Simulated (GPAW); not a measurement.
## CsPbCl3: optical spectrum from first principles

Wanted: where CsPbCl3 starts to absorb, how strongly, and its refractive index.

Main program and level: GPAW 26.7.0; DFT, PBE, plane-wave PAW (GPAW data sets), scalar-relativistic, RPA, optical limit.

Most raw output is cut from this account.

### 1. The starting structure

The structure is cubic, space group Pm-3m (No. 221). The conventional cell has a = 5.605 Å, b = 5.605 Å, c = 5.605 Å, α = 90.00°, β = 90.00°, γ = 90.00°. Nearest to Pb lie 6 Cl at 2.80 Å. Cs has 12 Cl at 3.96 Å nearest. Nearest to Cl lie 2 Pb at 2.80 Å and 4 Cs at 3.96 Å. Farther neighbours and most contacts between anions are not listed.

### 2. Ground state

The self-consistent density comes first; it also tells whether there is a gap, which decides the occupations and the need for a Drude term.

This step: DFT, PBE, plane-wave PAW (GPAW data sets), scalar-relativistic, ground state (GPAW 26.7.0).

gs.py reads:

```python
from ase import Atoms
from ase.dft.bandgap import bandgap
from gpaw import GPAW, PW, FermiDirac

atoms = Atoms(['Pb', 'Cs', 'Cl', 'Cl', 'Cl'],
              cell=[[5.605000000000, 0.000000000000, 0.000000000000],
                    [0.000000000000, 5.605000000000, 0.000000000000],
                    [0.000000000000, 0.000000000000, 5.605000000000]],
              scaled_positions=[[0.500000000000, 0.500000000000, 0.500000000000],
                                [0.000000000000, 0.000000000000, 0.000000000000],
                                [0.500000000000, 0.000000000000, 0.500000000000],
                                [0.000000000000, 0.500000000000, 0.500000000000],
                                [0.500000000000, 0.500000000000, 0.000000000000]],
              pbc=[True, True, True])
atoms.calc = GPAW(mode=PW(500), xc='PBE', kpts={'size': (4, 4, 4), 'gamma': True},
                  occupations=FermiDirac(0.05), maxiter=150, txt='gs.txt')
print('energy (eV)', atoms.get_potential_energy())
print('Fermi level (eV)', atoms.calc.get_fermi_level())
print('valence electrons', atoms.calc.get_number_of_electrons())
print('gap (eV)', bandgap(atoms.calc, output=None)[0])
print('direct gap (eV)', bandgap(atoms.calc, direct=True, output=None)[0])
atoms.calc.write('gs.gpw')
```

The run is started by

```console
> OMP_NUM_THREADS=1 python gs.py
```

Elapsed: 17 s, on 1 thread of Arm Neoverse V2, shared host; peak memory 0.2 GiB.

This step gave:

* energy: -17.59 eV
* Fermi energy: 3.991 eV
* gap on the k-mesh: 1.866 eV
* direct gap on the mesh: 1.866 eV
* electrons: 44

There is a gap, 1.87 eV on this mesh (points off the mesh can give less), so no carriers' term is needed.

### 3. Bands for the response

The response needs many more empty bands than the density does.

This step: DFT, PBE, plane-wave PAW (GPAW data sets), scalar-relativistic, bands at fixed density (GPAW 26.7.0).

nscf.py reads:

```python
from ase.dft.bandgap import bandgap
from gpaw import GPAW, FermiDirac

calc = GPAW('gs.gpw').fixed_density(kpts={'size': (6, 6, 6), 'gamma': True}, nbands=84, convergence={'bands': 78},
                                    occupations=FermiDirac(0.001), txt='nscf.txt')
print('gap (eV)', bandgap(calc, output=None)[0])
print('direct gap (eV)', bandgap(calc, direct=True, output=None)[0])
print('top band over the Fermi level (eV)', min(calc.get_eigenvalues(kpt=k)[77] for k in range(len(calc.get_ibz_k_points()))) - calc.get_fermi_level())
calc.write('full.gpw', mode='all')
```

The run is started by

```console
> OMP_NUM_THREADS=1 python nscf.py
```

Run time: 4 min. Hardware: 1 thread; peak memory 0.34 GiB.

### 4. Dielectric function, RPA

Local fields let the induced charge screen the field inside the cell, which as a rule lowers ε, most along directions where the density is uneven.

This step: DFT, PBE, plane-wave PAW (GPAW data sets), scalar-relativistic, RPA, optical limit (GPAW 26.7.0).

df.py reads:

```python
from gpaw.response.df import DielectricFunction

df = DielectricFunction('full.gpw', frequencies={'type': 'nonlinear', 'domega0': 0.03, 'omega2': 8},
                        ecut=60,
                        eta=0.15,
                        nbands=78,
                        txt='df.txt')
for direction in ['x']:
    df.get_dielectric_function(xc='RPA', direction=direction, filename=f'df_{direction}.csv')
```

The run is started by

```console
> OMP_NUM_THREADS=1 python df.py
```

The job ended after 31 s (1 thread; peak memory 0.97 GiB).

This step gave:

| Quantity | Value |
| --- | --- |
| electronic dielectric constant ε∞, mean over x, y and z (by symmetry where fewer were run) | 3.909 |
| main peak of Im epsilon, first axis | 3.623 eV |

The Im ε, E ∥ x has structure finer than the step of the table below, so its rows give means over 1 eV, whole bins alone (the curve runs from 0 to 21.0 eV). Peaks (eV: height): 2.4: 1.94, 3.1: 3.15, 3.6: 3.69, 4.4: 3.16, 8.0: 2.14, 11.3: 1.88, 15.5: 1.63.

Values under the direct gap are tails of Lorentzian lines. The Im ε, E ∥ x by photon energy; means over each step:

```tsv
photon energy (eV)	Im ε, E ∥ x
1	0.0771
2	0.805
3	2.05
4	2.86
5	2.70
6	2.37
7	1.85
8	1.88
9	1.59
10	1.06
11	1.50
12	1.21
13	1.30
14	1.20
15	1.32
16	1.18
17	0.980
18	0.811
19	0.709
20	0.579
```

Table of Re ε, E ∥ x by photon energy:

```tsv
photon energy (eV)	Re ε, E ∥ x
0.0	3.91
0.5	3.95
1.0	4.09
1.5	4.44
2.0	4.50
2.5	4.26
3.0	4.86
3.5	4.64
4.0	3.02
4.5	2.44
5.0	2.46
5.5	2.11
6.0	1.30
6.5	1.46
7.0	1.37
7.5	1.45
8.0	1.55
8.5	1.07
9.0	0.813
9.5	0.904
10.0	1.18
10.5	1.47
11.0	1.59
11.5	0.764
12.0	1.04
12.5	1.09
13.0	1.12
13.5	0.948
14.0	0.839
14.5	0.996
15.0	0.960
15.5	0.757
16.0	0.445
16.5	0.579
17.0	0.573
17.5	0.475
18.0	0.583
18.5	0.545
19.0	0.526
19.5	0.522
20.0	0.622
20.5	0.638
```

Table of refractive index n and extinction k by photon energy:

```tsv
photon energy (eV)	n	k
0.0	1.98	0
0.5	1.99	0.00658
1.0	2.02	0.0162
1.5	2.11	0.0443
2.0	2.13	0.147
2.5	2.11	0.420
3.0	2.30	0.661
3.5	2.24	0.617
4.0	1.82	0.540
4.5	1.77	0.842
5.0	1.75	0.782
5.5	1.66	0.799
6.0	1.40	0.817
6.5	1.39	0.694
7.0	1.38	0.731
7.5	1.31	0.525
8.0	1.45	0.738
8.5	1.29	0.776
9.0	1.16	0.722
9.5	1.10	0.544
10.0	1.17	0.443
10.5	1.30	0.455
11.0	1.38	0.559
11.5	1.09	0.646
12.0	1.15	0.524
12.5	1.16	0.499
13.0	1.19	0.544
13.5	1.15	0.617
14.0	1.06	0.526
14.5	1.13	0.524
15.0	1.13	0.567
15.5	1.12	0.712
16.0	0.897	0.599
16.5	0.912	0.502
17.0	0.941	0.558
17.5	0.840	0.481
18.0	0.892	0.461
18.5	0.882	0.483
19.0	0.834	0.413
19.5	0.818	0.382
20.0	0.860	0.344
20.5	0.859	0.316
```

The reflectivity at normal incidence, E ∥ x has structure finer than the step of the table below, so its rows give means over 0.5 eV, whole bins alone (the curve runs from 0 to 21.0 eV). Peaks (eV: height): 2.36: 16.4, 2.98: 18.9, 3.59: 19.3, 4.29: 16.4, 5.77: 16.1, 8.52: 11.8, 15.73: 12.9.

The reflectivity at normal incidence, E ∥ x by photon energy; means over each step:

photon energy (eV), reflectivity at normal incidence, E ∥ x (%) and a bar from the least value:
```
      0.5       10.9 #################
      1.0       11.5 ##################
      1.5       12.8 #####################
      2.0       13.8 #######################
      2.5       14.8 ##########################
      3.0       16.8 ##############################
      3.5       16.7 ##############################
      4.0       13.9 ########################
      4.5       15.2 ##########################
      5.0       14.5 #########################
      5.5       14.3 #########################
      6.0       13.1 ######################
      6.5       10.4 ################
      7.0       10.7 ################
      7.5        7.6 ##########
      8.0       10.8 #################
      8.5       11.4 ##################
      9.0       10.3 ################
      9.5        6.6 #######
     10.0        4.6 ###
     10.5        5.2 ####
     11.0        7.9 ##########
     11.5        8.8 ############
     12.0        6.1 ######
     12.5        5.7 #####
     13.0        6.5 #######
     13.5        7.9 ##########
     14.0        6.5 #######
     14.5        6.0 ######
     15.0        7.0 ########
     15.5       10.4 ################
     16.0        9.9 ###############
     16.5        7.0 ########
     17.0        7.8 ##########
     17.5        7.5 #########
     18.0        6.0 ######
     18.5        6.6 #######
     19.0        5.8 #####
     19.5        5.0 ####
     20.0        3.9 #
     20.5        3.4
```

The loss function −Im 1/ε at q → 0, E ∥ x has structure finer than the step of the table below, so its rows give means over 1 eV, whole bins alone (the curve runs from 0 to 21.0 eV). Peaks (eV: height): 7.3: 0.410, 9.3: 0.580, 11.6: 0.561, 16.3: 0.816, 17.4: 0.947, 18.7: 0.993.

Values under the direct gap are tails of Lorentzian lines. The loss function −Im 1/ε at q → 0, E ∥ x by energy loss; means over each step:

```tsv
energy loss (eV)	loss function −Im 1/ε at q → 0, E ∥ x
1	0.00438
2	0.0334
3	0.0852
4	0.156
5	0.214
6	0.304
7	0.351
8	0.319
9	0.494
10	0.429
11	0.372
12	0.494
13	0.445
14	0.540
15	0.496
16	0.740
17	0.782
18	0.841
19	0.931
20	0.840
```

Optical constants at common wavelengths, from n + ik = √ε:

```tsv
wavelength (nm)	n	k	R (%)	1/α
1550	2.01	0.012	11.2	11 µm
1064	2.04	0.021	11.8	3.9 µm
633	2.12	0.162	13.1	311 nm
532	2.31	0.296	16.3	143 nm
450	2.24	0.271	15.2	132 nm
365	2.12	0.496	15.1	59 nm
193	1.40	0.709	10.6	22 nm
```

Below the direct gap, k and the depth come from the tails of the Lorentzian lines, not from transitions.

### 5. What came out

| Quantity | Value |
| --- | --- |
| electronic dielectric constant ε∞, mean over x, y and z (by symmetry where fewer were run) (RPA) | 3.91 |
| main peak of Im epsilon, first axis | 3.62 eV |

**Reading.** At this level (PBE, RPA) CsPbCl3 has ε∞ = 3.91 and n = 2.01 at 1550 nm, and Im ε peaks at 3.6 eV. On the mesh the gap is 1.87 eV and the least direct gap 1.87 eV. Local fields change the static value along x from 4.45 to 3.91 (-12 %). Distinct maxima of Im ε, read by a parabola through the highest points, lie at 3.04 eV (3.2), 3.62 eV (3.7), 4.41 eV (3.2) and 5.72 eV (2.9). Excitons and phonon-assisted transitions are missing; PBE gaps are as a rule too small, which pulls the onset down and ε∞ up, while the missing spin-orbit coupling works the other way with such heavy atoms. Spin-orbit coupling is left out although heavy atoms are present. The sum runs over mesh points, so small or evenly spaced maxima can still be ripples of the mesh. The curves end at 21 eV, about where the summed bands run out.

[Machine, clock and banner lines and Python warnings are left out of the logs.]

[Logs are printed without paths, hosts, clocks, repeated set-up lines and the standing remarks that a program may print on its own settings, such as how far it seeks lower states.]

[Hosts, paths, dates, database ids (printed as entryN), source tags and the programs' standing remarks are cut or masked in the printed files.]
